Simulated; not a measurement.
# Monolayer T-PbI2, strain -3 %: surface electronic structure

Aim: the bands that angle-resolved photoemission would see on monolayer T-PbI2, strain -3 %, and the vacuum level. Spin–orbit coupling is left out of the bands unless a step names it.

Main program and level: unnamed code; DFT, PBEsol, plane-wave PAW, scalar-relativistic; PAW set soft_1.

## 1. The structure

The cell holds 3 atoms: 2 I and 1 Pb. Cell: a = 4.418 Å, b = 4.418 Å, c = 18.698 Å, α = 90.0°, β = 90.0°, γ = 120.0°. It derives from PbI2. How the cell was made: sheets cut from a layered crystal; 1 sheet; biaxial strain (%): -3. Regions: L1, 1 atom (1 I); L2, 1 atom (1 Pb); L3, 1 atom (1 I). Vacuum lies along c.

## 2. Relaxation

Levels and vacuum steps follow bond lengths, so the atoms are relaxed first. A dispersion term is on.

input.yaml

```yaml
crystal:
  lattice:
    - [4.41835, 0.0, 0.0]
    - [-2.209175, 3.8264033426, 0.0]
    - [0.0, 0.0, 18.69781]
  atoms:
    - { symbol: I, position: [0.333333333, 0.666666667, 0.598883506] }
    - { symbol: Pb, position: [0.0, 0.0, 0.5] }
    - { symbol: I, position: [0.666666667, 0.333333333, 0.401116494] }
kpoints:
  mp_grid: { grid: [6, 6, 1] }
scf:
  occupations: { method: fermi_dirac, width: 0.02 }
  n_extra_bands: 8
hamiltonian:
  xc: pbesol
  pseudopotentials: { kind: paw, paw: { folder: soft_1 }, xc_functional: pbe }
  dispersion: d3bj
output:
  forces: true
  write_potential: true
  volumetric_format: []
relax:
  f_tol: 0.03
  max_steps: 45
```

Launch:

```bash
$ dft run input.yaml --threads 4 --pin off --max-ram 11264MiB --backend cpu --events-out ev --progress --plain --runs-dir out
```

Numbers of over 12 decimals in the logs are rounded to 6 here.

What it wrote:

```text
scf.n_extra_bands = 8 over 24 filled bands (N_el = 48.0): the run solves 32 bands
Engine: dft, aarch64-unknown-linux-gnu
Pseudopotentials: kind: paw
Pseudopotential: I, paw, valence charge 17, recommended cutoff 420 eV (normal), soft_1/I.paw
Pseudopotential: Pb, paw, valence charge 14, recommended cutoff 420 eV (normal), soft_1/Pb.paw
Functional definition: PBEsol
  exchange = pbesol_x
  correlation = pbesol_c
Crystal: 3 atoms, lattice volume = 316.112 Å³
Basis set: ecut = 420 eV, 6201 PW (Γ), exchange–correlation on 60×60×250 points (8 copies of the dense FFT grid, shifted against one another)
Bands: 32, of which v1, the nominal top of the filled ones, is band 24 counted from 1 (23 counted from 0)
Symmetry: 12 space group operations
Space group: P-3m1 (ITA 164), of the structure as read, at distance tolerance 6.8e-5 Å
k-points: 7 of 36
Non-local potential: I, projectors of the file, l = 0: 2, l = 1: 2, l = 2: 2, l = 3: 1
Non-local potential: Pb, projectors of the file, l = 0: 2, l = 1: 2, l = 2: 2, l = 3: 1
PAW form: soft (Blöchl's): semilocal exchange-correlation on the pseudo side does not see the compensation charge
PAW frozen core: I, regenerated for the run's functional, and the local potential with it (the file was generated under x = pbe(κ = 0.804, μ = 0.219515), c = pbe(β = 0.066725))
PAW frozen core: Pb, regenerated for the run's functional, and the local potential with it (the file was generated under x = pbe(κ = 0.804, μ = 0.219515), c = pbe(β = 0.066725))
PAW one-centre angular grid: I, 590 points (default); XC on 64 Gauss nodes
PAW one-centre angular grid: Pb, 590 points (default); XC on 64 Gauss nodes
Initial density: superposition of atomic densities (neutral atoms: chi_scale 0, normalization atom)
Initial wavefunctions: pseudopotential atomic-orbital guess
Functional: x = pbesol(κ = 0.804, μ = 0.123457), c = pbesol(β = 0.046)
iter 1 solved again at ethr=1.07e-3 eV; its pass at ethr=3.10e-3 eV (dr2=5.14e-1 eV) is discarded
SCF iter   1: F=—  HF=-26624.453718 eV  |F-HF|=—  |Δ(HF+E_count)|=         —  Δρ=8.11e-3  dr2=4.95e-1  ethr=1.07e-3  ⟨swp⟩=1.6  Hψ=1675  notcnv=0
preconditioner: auto → Resta (q_TF=auto, 1.993 Å⁻¹)  ε∞=1.6  [insulator: Δε(μ)=2.681 eV  Ē_g=14.236 eV  σ=0.020 eV  W_gap=1.00  n_scr=52 (ndim 8)  ℏωp=11.1 eV  f_vac=0.617  D(μ)=0.00/eV (n_scr^D=0)  ε∞_Penn≈1.6  vacuum switching on, ρ_ref=1.5e-2 e/Å³]
SCF iter   2: F=—  HF=-26624.333454 eV  |F-HF|=—  |Δ(HF+E_count)|=   1.20e-1  Δρ=3.45e-3  dr2=5.33e-2  ethr=1.03e-3  ⟨swp⟩=3.9  Hψ=387  notcnv=0
SCF iter   3: F=—  HF=-26624.326178 eV  |F-HF|=—  |Δ(HF+E_count)|=   7.28e-3  Δρ=1.77e-3  dr2=1.16e-2  ethr=1.11e-4  ⟨swp⟩=3.4  Hψ=432  notcnv=0  defer=18
SCF iter   4: F=—  HF=-26624.325741 eV  |F-HF|=—  |Δ(HF+E_count)|=   4.36e-4  Δρ=5.30e-4  dr2=6.58e-4  ethr=2.41e-5  ⟨swp⟩=3.1  Hψ=323  notcnv=0  defer=18
SCF iter   5: F=—  HF=-26624.325955 eV  |F-HF|=—  |Δ(HF+E_count)|=   2.13e-4  Δρ=1.15e-4  dr2=2.23e-5  ethr=1.37e-6  ⟨swp⟩=2.0  Hψ=266  notcnv=0  defer=18
SCF iter   6: F=-26624.325973 eV  HF=-26624.325973 eV  |F-HF|=1.29e-7  |Δ(HF+E_count)|=   1.79e-5  Δρ=1.20e-5  dr2=5.39e-7  ethr=4.65e-8  ⟨swp⟩=11.9  Hψ=1918  notcnv=0
SCF 1 converged in 6 iterations: F = -26624.325973 eV  dr2 = 5.39e-7
  greatest PAW one-centre occupation: 0.999 electrons in one spin orbital (limit 2), on the I atom at site 2 (counted from 0), in its partial waves of l = 2
relax step   1: F+E_penalty+E_count = -26624.32597291 eV  Δ(F+E_penalty+E_count) = +0.000e0 eV  max|allowed force component| = 2.848e-1 eV/Å  Δτ_max = 0.0000 Å  (6 SCF iters, dr2 threshold 2.25e-5 eV, accepted)
Initial density: handed on by an earlier stage of this run
Initial wavefunctions: those handed on with the density
iter 1 solved again at ethr=4.44e-5 eV; its pass at ethr=3.10e-3 eV (dr2=2.13e-2 eV) is discarded
SCF iter   1: F=—  HF=-26624.346977 eV  |F-HF|=—  |Δ(HF+E_count)|=         —  Δρ=1.36e-3  dr2=1.77e-2  ethr=4.44e-5  ⟨swp⟩=2.4  Hψ=975  notcnv=0  defer=18
preconditioner: auto → Resta (q_TF=auto, 1.993 Å⁻¹)  ε∞=1.6  [insulator: Δε(μ)=2.623 eV  Ē_g=14.269 eV  σ=0.020 eV  W_gap=1.00  n_scr=52 (ndim 8)  ℏωp=11.1 eV  f_vac=0.613  D(μ)=0.00/eV (n_scr^D=0)  ε∞_Penn≈1.6  vacuum switching on, ρ_ref=1.5e-2 e/Å³]
SCF iter   2: F=—  HF=-26624.343565 eV  |F-HF|=—  |Δ(HF+E_count)|=   3.41e-3  Δρ=6.59e-4  dr2=3.33e-3  ethr=3.69e-5  ⟨swp⟩=3.4  Hψ=327  notcnv=0  defer=18
SCF iter   3: F=—  HF=-26624.342934 eV  |F-HF|=—  |Δ(HF+E_count)|=   6.32e-4  Δρ=3.69e-4  dr2=3.23e-4  ethr=6.94e-6  ⟨swp⟩=2.1  Hψ=287  notcnv=0  defer=18
SCF iter   4: F=—  HF=-26624.342895 eV  |F-HF|=—  |Δ(HF+E_count)|=   3.90e-5  Δρ=6.05e-5  dr2=8.83e-6  ethr=6.73e-7  ⟨swp⟩=2.1  Hψ=272  notcnv=0  defer=18
SCF iter   5: F=-26624.342896 eV  HF=-26624.342896 eV  |F-HF|=1.57e-7  |Δ(HF+E_count)|=   1.83e-6  Δρ=1.21e-5  dr2=4.23e-7  ethr=1.06e-8  ⟨swp⟩=11.9  Hψ=1880  notcnv=0
SCF 2 converged in 5 iterations: F = -26624.342896 eV  dr2 = 4.23e-7
relax step   2: F+E_penalty+E_count = -26624.34289649 eV  Δ(F+E_penalty+E_count) = -1.692e-2 eV  max|allowed force component| = 9.630e-2 eV/Å  Δτ_max = 0.0928 Å  (5 SCF iters, dr2 threshold 5.07e-6 eV, accepted)
SCF iter   1: F=—  HF=-26624.345478 eV  |F-HF|=—  |Δ(HF+E_count)|=         —  Δρ=3.52e-4  dr2=1.17e-3  ethr=2.24e-5  ⟨swp⟩=5.6  Hψ=546  notcnv=0  defer=18
preconditioner: auto → Resta (q_TF=auto, 1.993 Å⁻¹)  ε∞=1.6  [insulator: Δε(μ)=2.557 eV  Ē_g=14.330 eV  σ=0.020 eV  W_gap=1.00  n_scr=52 (ndim 8)  ℏωp=11.1 eV  f_vac=0.615  D(μ)=0.00/eV (n_scr^D=0)  ε∞_Penn≈1.6  vacuum switching on, ρ_ref=1.5e-2 e/Å³]
SCF iter   2: F=—  HF=-26624.345265 eV  |F-HF|=—  |Δ(HF+E_count)|=   2.14e-4  Δρ=1.60e-4  dr2=2.09e-4  ethr=2.44e-6  ⟨swp⟩=2.4  Hψ=369  notcnv=0  defer=18
SCF iter   3: F=—  HF=-26624.345217 eV  |F-HF|=—  |Δ(HF+E_count)|=   4.75e-5  Δρ=9.11e-5  dr2=1.82e-5  ethr=4.36e-7  ⟨swp⟩=2.0  Hψ=243  notcnv=0  defer=18
SCF iter   4: F=—  HF=-26624.345240 eV  |F-HF|=—  |Δ(HF+E_count)|=   2.28e-5  Δρ=1.56e-5  dr2=7.00e-7  ethr=3.79e-8  ⟨swp⟩=2.1  Hψ=264  notcnv=0  defer=18
SCF iter   5: F=-26624.345240 eV  HF=-26624.345240 eV  |F-HF|=2.05e-8  |Δ(HF+E_count)|=   1.86e-8  Δρ=3.47e-6  dr2=3.28e-8  ethr=2.08e-10  ⟨swp⟩=11.0  Hψ=1598  notcnv=0
SCF 3 converged in 5 iterations: F = -26624.345240 eV  dr2 = 3.28e-8
relax step   3: F+E_penalty+E_count = -26624.34524009 eV  Δ(F+E_penalty+E_count) = -2.344e-3 eV  max|allowed force component| = 5.717e-3 eV/Å  Δτ_max = 0.0229 Å  (5 SCF iters, accepted)
NSCF: frozen V_eff on 7 k-points
the band table was solved once a step of the walk had ended and its energy, with any forces and stress, was formed, with the checks that follow a solve (1662 applications of the Hamiltonian). They found nothing against the state; the energy, forces and stress were not computed again (output.eigenvalues in the input reference)
SCF converged after 5 iterations
Free energy (F): -26624.345240 eV
Harris-Foulkes:  -26624.345240 eV  (|F-HF|=2.05e-8)
Internal energy: -26624.345240 eV  (E = F + TS)
E sigma→0 (E₀):  -26624.345240 eV
Fermi energy:    -0.439015 eV
--- Per-component energies (eV) ---
  E_band       = -1195.607932
  E_kinetic    = 610.666625
  E_local      = -23572.623910  (includes V_loc(G=0)·N_el)
  E_nonlocal   = 541.952469
  E_hartree    = 11253.539976
  E_xc         = -419.324103
  E_vxc        = -360.480060  (∫ρ·V_xc dr)
  E_paw        = -19646.852299  (= ΣΔE_a)
  E_vpaw       = -922.197217  (= ΣTr[D̂ρ^β])
  E_aug_tail   = -0.004976  (compensation charges beyond the density's cutoff)
  E_ewald      = 4608.039022
  E_disp       = -0.624486  (pairwise vdW)
  E_core_change = 0.886442  (= ΣΔE_core)
  E_smearing   = -0.000000  (= −TS)
  E_closure    = -0.000000  (closes the sum)
  Σ components = -26624.345240   (vs F -26624.345240, Δ=0.00e0)
--- Forces (eV/Å), atoms counted from 1 ---
  atom   1  I     -0.00000000     0.00000000    -0.00571702
  atom   2  Pb     0.00000000     0.00000000     0.00000000
  atom   3  I      0.00000000    -0.00000000     0.00571702
  max |Σ_I F_I| component: 1.05e-30 eV/Å
--- Band table (eV; the first three rows and the last of 7) ---
  k-point 0: bands = [... 20 lower, -2.5560, -2.3019, -2.3019, -2.1012, 0.8245, 1.8035, 1.8035, 3.8753, ... 4 higher]
  k-point 1: bands = [... 20 lower, -2.8962, -2.8785, -2.3163, -1.7394, 1.3137, 1.8935, 2.0296, 4.2299, ... 4 higher]
  k-point 2: bands = [... 20 lower, -3.3274, -2.8737, -2.4515, -2.2027, 1.4041, 2.2632, 2.3548, 3.9223, ... 4 higher]
  k-point 6: bands = [... 20 lower, -4.2693, -2.9178, -2.9178, -2.0465, 1.9689, 1.9689, 2.8502, 5.5334, ... 4 higher]
--- Relaxed structure (3 steps of the walk, 3 accepted, 0 SCFs on fresh bases) ---
  F+E_penalty+E_count = -26624.34524009 eV   max|allowed force component| = 5.717e-3 eV/Å
  atoms:
    - { symbol: I, position: [0.333333, 0.666667, 0.602623] }
    - { symbol: Pb, position: [0, 0, 0.5] }
    - { symbol: I, position: [0.666667, 0.333333, 0.397377] }
```

The job ended after 3.3 s (4 threads of Arm Neoverse V1, shared host; peak memory 0.58 GiB; 12 s of CPU time).

Relaxation path:

| step | energy less that of the first step (eV) | largest force component (eV/Å) |
| --- | --- | --- |
| 1 | 0.0000 | 0.2848 |
| 2 | -0.0169 | 0.0963 |
| 3 | -0.0193 | 0.0057 |

The run keeps the 12 symmetry operations that it works with, so distortions that break them were not tested.

The atoms that moved most (Å):

| atom | dx | dy | dz | length |
| --- | --- | --- | --- | --- |
| I1 | 0.000 | 0.000 | 0.070 | 0.070 |
| I3 | 0.000 | 0.000 | -0.070 | 0.070 |

The relaxed structure:

```xyz
3
Lattice="4.4183 0.0000 0.0000 -2.2092 3.8264 0.0000 0.0000 0.0000 18.6978" Properties=species:S:1:pos:R:3
I     0.0000    2.5509   11.2677
Pb    0.0000    0.0000    9.3489
I     2.2092    1.2755    7.4301
```

This step gave:

* free energy: -26624.3452 eV
* Fermi energy: -0.4390 eV
* symmetry operations: 12
* gap on the k-mesh: 2.564 eV
* ionisation potential, upper face: 6.189 eV
* upper vacuum level less the lowest empty level (Kohn–Sham affinity): 3.625 eV
* ionisation potential, lower face: 6.189 eV

The relaxation ends 6.4 meV an atom lower, with a largest force component of 0.0057 eV/Å.

[end of part 1 of 3]

[Logs are printed without paths, hosts, clocks, repeated set-up lines and the standing remarks that a program may print on its own settings, such as how far it seeks lower states.]

[Hosts, paths, dates, database ids (printed as entryN), source tags and the programs' standing remarks are cut or masked in the printed files.]

[Maps of the electrostatic potential energy from the program leave out the sawtooth potential of an applied field or a dipole correction, so their vacuum need not be flat; work functions include it.]
